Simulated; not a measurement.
# Charge state +1 of V_F in KF (Fm-3m), part 2 of 2

Wanted: the geometry of V_F at charge +1 in KF (Fm-3m), and the states that it brings. We take a cell of 54 host atoms with 1 F taken out.

Plane-wave PAW DFT, PBEsol; relaxation and single points of a defect supercell at fixed charge in a uniform background.

So far: Set-up; Relaxation, PBEsol.

**3. Single point**

Level of this step: plane-wave PAW DFT, PBEsol; single point of a charged defect supercell on the structure relaxed with PBEsol; PAW set soft_1.

Defect states can disperse in a cell of this size, so the energy is taken again at a 2×2×2 shifted mesh, on the relaxed structure. This run also reports how far each state near the gap is spread.

The sampling is now a 2×2×2 shifted mesh.

qp1.point/input.yaml reads:

```yaml
crystal:
  checkpoint: "../qp1.relax.run"
  host: checkpoint
total_charge: 1
basis:
  ecutwfc: 420
  xc_grid: 2
hamiltonian:
  xc: pbesol
  pseudopotentials: { kind: paw, paw: { folder: soft_1 }, xc_functional: pbe }
kpoints:
  mp_grid: { grid: [2, 2, 2], shift: [0.5, 0.5, 0.5] }
scf:
  occupations: { method: fermi_dirac, width: 0.01 }
  max_iter: 100
output:
  forces: true
  eigenvalues: true
  charged_corrections:
    epsilon: 2.02
    static_epsilon: 6.21
    defect_position: [0.5, 0.5, 0.5]
  eigenstates: { localisation: true }
  populations: true
  band_densities: [{ bands: [v1, v1] }, { bands: [c1, c1] }]
  write_density: true
  write_potential: true
  volumetric_format: npy
checkpoint:
  read: "../qp1.relax.run"
  write: "../qp1.point.run"
  compress: false
  write_wavefunctions: false
  write_every: 100000
```

The run is started by

```
$ dft run input.yaml --threads 4 --pin off --max-ram 7536MiB --backend cpu --events-out ev --progress --plain --runs-dir out
```

Numbers of over 12 decimals in the logs are rounded to 6 here.

Log:

```text
[...]
crystal.checkpoint: the structure is that of <dir>, a `relax` run, at its step 4: its result, under pbesol at a charge of 1 e; 53 atoms read, 0 with a starting moment; crystal.structure_sha256 for this input is
[...]
Crystal: 53 atoms, lattice volume = 1009.949 Å³
Basis set: ecut = 420 eV, 19795 PW (Γ), exchange–correlation on 160×160×160 points (8 copies of the dense FFT grid, shifted against one another)
Bands: 265, of which v1, the nominal top of the filled ones, is band 212 counted from 1 (211 counted from 0)
Symmetry: 1 space group operations
[...]
k-points: 4 of 8 (time reversal used)
[...]
SCF iter   4: F=-61818.734019 eV  HF=-61818.734019 eV  |F-HF|=4.79e-8  |Δ(HF+E_count)|=   2.78e-7  Δρ=2.97e-6  dr2=6.34e-8  ethr=2.36e-11  ⟨swp⟩=10.8  Hψ=6976  notcnv=0
SCF 1 converged in 4 iterations: F = -61818.734019 eV  dr2 = 6.34e-8
[...]
WARN: The input density's exchange-correlation potential varies sharply where the density is thin. Do not read a vacuum level from v_tot or v_xc, or from such a field of the output density. [...]
SCF converged after 4 iterations
Free energy (F): -61818.734019 eV
[...]
Internal energy: -61818.734019 eV  (E = F + TS)
E sigma→0 (E₀):  -61818.734019 eV
Fermi energy:    4.293948 eV
[...]
--- Forces (eV/Å), atoms counted from 1 ---
  atom   1  K     -0.00170388     0.00190505    -0.00081130
  atom   2  F     -0.00050897     0.00046165     0.00031763
  [... 9 atoms left out ...]
  atom  12  F      0.00163996     0.00176830    -0.00170345
  [... 11 atoms left out ...]
  atom  24  F      0.00194561    -0.00208775     0.00199787
  [... 3 atoms left out ...]
  atom  28  K      0.00130823    -0.00130006    -0.00113888
  atom  29  F     -0.00122011    -0.00139055     0.00191714
  [... 2 atoms left out ...]
  atom  32  K      0.00196980    -0.00010932    -0.00015928
  [... 1 atom left out ...]
  atom  34  K      0.00185785     0.00273926     0.00046971
  [... 4 atoms left out ...]
  atom  39  F     -0.00187600     0.00125632    -0.00131569
  [... 4 atoms left out ...]
  atom  44  K     -0.00155300    -0.00026788    -0.00164508
  [... 1 atom left out ...]
  atom  46  K     -0.00132082     0.00161852    -0.00194089
  [... 3 atoms left out ...]
  atom  50  K     -0.00183614     0.00085504     0.00097532
  [... 3 atoms left out ...]
  max |Σ_I F_I| component: 4.09e-6 eV/Å
--- Charged-cell corrections in eV (Makov–Payne, q = +1.000 e, ε = 2.020 of the electrons, 6.210 with the ions) ---
[...]
E_corr1          = +1.026070  (monopole, q²α_M/2εL)
  F Makov-Payne    = n/a  (the rows are of the electrons' constant alone; dft place-levels tells what screens the charge)
[...]
--- Band table (eV) ---
[...]
[... further k-points left out ...]
--- Löwdin populations: 53 sites ---
  site symbol       q [e]
     0      K      8.1411
     1      F      7.7720
  [... 9 atoms left out ...]
    11      F      7.7720
  [... 11 atoms left out ...]
    23      F      7.7720
  [... 3 atoms left out ...]
    27      K      8.1308
    28      F      7.7720
  [... 2 atoms left out ...]
    31      K      8.1308
  [... 1 atom left out ...]
    33      K      8.1308
  [... 4 atoms left out ...]
    38      F      7.7720
  [... 4 atoms left out ...]
    43      K      8.1308
  [... 1 atom left out ...]
    45      K      8.1308
  [... 3 atoms left out ...]
    49      K      8.1308
  [... 3 atoms left out ...]
  spilling = 0.005154 (of n_electrons = 424.000000)
--- Band densities, each state counted as filled ---
  window                                       electrons  max residual (eV)  cut levels
  bands: [v1, v1]                               2.000000             3.1e-9           1
  bands: [c1, c1]                               2.000000             4.8e-5           0
```

Wall time 92 s (4 threads of Intel Xeon Platinum 8259CL at 2.50GHz (Skylake/Cascade Lake), shared host); peak memory 4.6 GiB.

Under PBEsol at a 2×2×2 shifted mesh the largest force component on this structure is 0.01 eV/Å.

From eigenstates.tsv, first k-point; energies on the run's zero. The participation number counts the atoms that a state is spread over, of 53; bands count from 0.

```
spin  band  energy (eV)  occupation  participation  largest share on  share
both   206        1.455        2.00           12.3                F2   0.14
both   207        1.455        2.00           12.2                F2   0.14
both   208        1.456        2.00           14.3                F2   0.11
both   209        1.459        2.00           12.1                F4   0.11
both   210        1.489        2.00           15.5               F51   0.09
both   211        1.489        2.00           15.4               F47   0.10
both   212        7.086        0.00           14.2               K34   0.11
both   213        8.300        0.00           43.8               K28   0.04
both   214        9.188        0.00           46.7               K28   0.03
both   215        9.463        0.00           22.5               K28   0.09
both   216        9.464        0.00           22.5               K34   0.09
```

Under PBEsol at the first k-point of a 2×2×2 shifted mesh, the highest filled state is spread over 15 of 53 atoms, and the lowest empty one, 5.60 eV above it, is spread over 14 of 53 atoms.

Löwdin populations of the atoms near the centre, and their excess over far atoms of the same element, which can also hold differences between inequivalent host sites (the log counts sites from 0):

```csv
atom,distance from the centre (Å),electrons,excess
K46,2.83,8.131,-0.010
K34,2.84,8.131,-0.010
K28,2.84,8.131,-0.010
K44,2.84,8.131,-0.010
K50,2.84,8.131,-0.010
K32,2.84,8.131,-0.010
F39,3.68,7.772,0.000
F29,3.68,7.772,0.000
```

Smooth density of the highest filled band in the ac plane at fractional y = 0.500, through the centre, with atoms of F within 0.45 Å of it.

Ten steps, logarithmic in the rise over the least value, from '0' (0.00 Å⁻³) to '9' (0.21 Å⁻³), each cell a mean:
```
00000000000000000000000110000000
00000000000001100000000233200000
00012320000002441000000257730000
00024663000001575310000148985200
00014653100000136631000013797410
00001222100000002431000000255420
00000000000000000010000000012210
00000000000000000000000000000000
00000000000000000000000000000000
00112100000000000000000112100000
00135410000000000000000135410000
00025751000000000000000025741000
00000575100000000000000001574100
00000133200000000000000000133200
00000001100000000000000000001100
00000000000000000000000000000000
00110000000000000000000000000000
01233100000001210000000001100000
01357620000002552000000013431000
00258974100001466520000025663100
00014897310000015631000013543100
00000355310000001221000000121000
00000012210000000000000000000000
00000000000000000000000000000000
```
Columns run along a (11.3 Å), rows up along c (11.3 Å). Atoms in or near the plane, at fractional coordinates: F at (0.17, 0.17), F at (0.17, 0.50), F at (0.17, 0.83), F at (0.50, 0.17), F at (0.50, 0.83), F at (0.83, 0.17), F at (0.83, 0.50), F at (0.83, 0.83).

Smooth density of the lowest empty band in the ac plane at fractional y = 0.500, through the centre, with atoms of F within 0.45 Å of it.

Ten steps, logarithmic in the rise over the least value, from '_' (0.000 Å⁻³) to '@' (0.067 Å⁻³), each cell a mean:
```
..........______________..............________________________..
............____........__............__________________________
......::::..____........____..::::......____________..__________
__......--====::__..::....__::++++::....__________..::::________
__________++%%++__..::--::..::**##++________________..::..______
____..____..==--__::========--::----______..____________________
____............--==++********++==::..........__________________
____......::::--==++**##########**++==--::::......______________
________..::--==++**##%%%%%%%%%%%%##**++==--::..____..__________
......______::--++**##%%@@@@@@@@@@%%%%##**==::..______......____
........__--::::==**##%%@@@@@@@@@@@@@@%%##**==....--............
......::--**##==::++##%%@@@@@@@@@@@@@@@@%%##++----####==::......
........::--**++..--**##%%@@@@@@@@@@@@@@%%%%**==::==**--::::....
..........____..__::==**##%%@@@@@@@@@@@@@@%%##++==::..____......
________....______..--==**##%%%%@@@@@@@@%%%%##**==--::______....
______________......::--==++**##%%%%%%%%%%##**++==--::......____
________________........::--==++****######****==--::::......____
____________________......____..--==++++++++==--....____....____
________..__________________--**++::::--==----..::**++..________
________::--::__________..__..++##++__..::::::..::**##--________
__________::::__________......--==::____........__..::==--......
__________________________......::..______........____..::::....
..__________________________..............__________............
....______________________..............________________........
```
Columns run along a (11.3 Å), rows up along c (11.3 Å). Atoms in or near the plane, at fractional coordinates: F at (0.17, 0.17), F at (0.17, 0.50), F at (0.17, 0.83), F at (0.50, 0.17), F at (0.50, 0.83), F at (0.83, 0.17), F at (0.83, 0.50), F at (0.83, 0.83).

Electrostatic potential energy in the ac plane at fractional y = 0.500, through the centre, with atoms of F within 0.45 Å of it. With pseudopotentials it is smooth inside the atoms' cores, unlike the true potential.

Values in eV, 13 rows by 16 columns, each cell a mean:
```
  7   8   8   8   7   7   8   8   8   7   7   8   8   8   7   7
  8   5 -17  -1   8   8   8 -15  -7   8   7   8  -8 -18   5   7
  7   8 -16 -24   7   8   8  -9 -28   4   8   8   2 -23  -7   8
  7   7   8   7   8   7   7   8   7   8   8   7   7   8   8   8
  7   8   8   7   7   6   6   6   7   7   7   8   8   8   7   7
  8   6  -7   5   7   6   6   6   6   6   7   8  -3  -2   8   7
  7   6 -25 -23   7   7   6   6   6   6   6   8  -8 -32  -2   8
  7   7   6   1   8   7   6   6   6   6   6   7   8   2   6   8
  7   7   8   8   7   7   7   7   6   6   6   7   8   8   8   7
  8   8   5   8   7   7   8   2   7   7   7   8   4   5   8   7
  8   2 -30 -11   8   8   8 -23 -25   6   8   8 -13 -30   1   8
  7   8  -3  -9   8   7   7   5  -8   6   8   7   7  -7   2   8
  7   7   8   8   8   7   7   7   8   8   8   7   7   8   8   8
```
Columns run along a (11.3 Å; values clipped at the 3rd and 97th percentile), rows up along c (11.3 Å). Atoms in or near the plane, at fractional coordinates: F at (0.17, 0.17), F at (0.17, 0.50), F at (0.17, 0.83), F at (0.50, 0.17), F at (0.50, 0.83), F at (0.83, 0.17), F at (0.83, 0.50), F at (0.83, 0.83).

From the caveats of place-levels on the PBEsol run of this state at a 2×2×2 shifted mesh, each cut to its opening words:

- charge +1: its alignment with the host at atomic sites is doubtful: the cell is too small to show whether the defect's potential has decayed: take a larger one

**4. Summary of results**

- charge: +1
- total moment: none, the run has no spin polarisation
- energy gained in the first finished relaxation of this state as set up: 0.79 eV, from the randomly displaced start
- largest displacement from the ideal sites: 0.18 Å
- atoms nearest to the centre: K 2.83, K 2.84, K 2.84, K 2.84, K 2.84, K 2.84 Å
- correction by place-levels, image charge and alignment (PBEsol): 0.27 eV
- highest filled state at the first k-point: spread over 15 of 53 atoms
- lowest empty state at the first k-point: 5.60 eV above it, spread over 14 of 53 atoms

At charge +1 the cell relaxes by 0.79 eV from its start (a figure that depends in part on that start) in its first finished relaxation; after the last one (PBEsol) atoms stand up to 0.18 Å from the ideal sites; at the first k-point the highest filled state is spread over 15 of 53 atoms and the lowest empty one lies 5.60 eV above it. place-levels (PBEsol) holds charge +1 at 0 μB, and puts (+1/0) at 4.87 eV above the valence top, with a gap of 6.15 eV. The energy fell by 0.786 eV from the randomly displaced start; against the sites as typed, K50 ends farthest off, by 0.18 Å, once the mean shift is taken out. Against a neutral run at the same places, place-levels reads the difference in charge as narrow (1.19 Å where it is widest against the cell, wide from 1.59 Å); the carrier so read can be that of either run. What this leaves open: PBEsol makes the gap too small and tends to spread out bound carriers.

[Logs are printed without paths, hosts, clocks, repeated set-up lines and the standing remarks that a program may print on its own settings, such as how far it seeks lower states.]

[Hosts, paths, dates, database ids (printed as entryN), source tags and the programs' standing remarks are cut or masked in the printed files.]

[A defect's name tells the site on which it was built; relaxed atoms can leave that site.]

[For some hosts the program warned that the k-mesh of the response run may be too coarse for force constants and the static dielectric constant; such warnings are not shown here.]
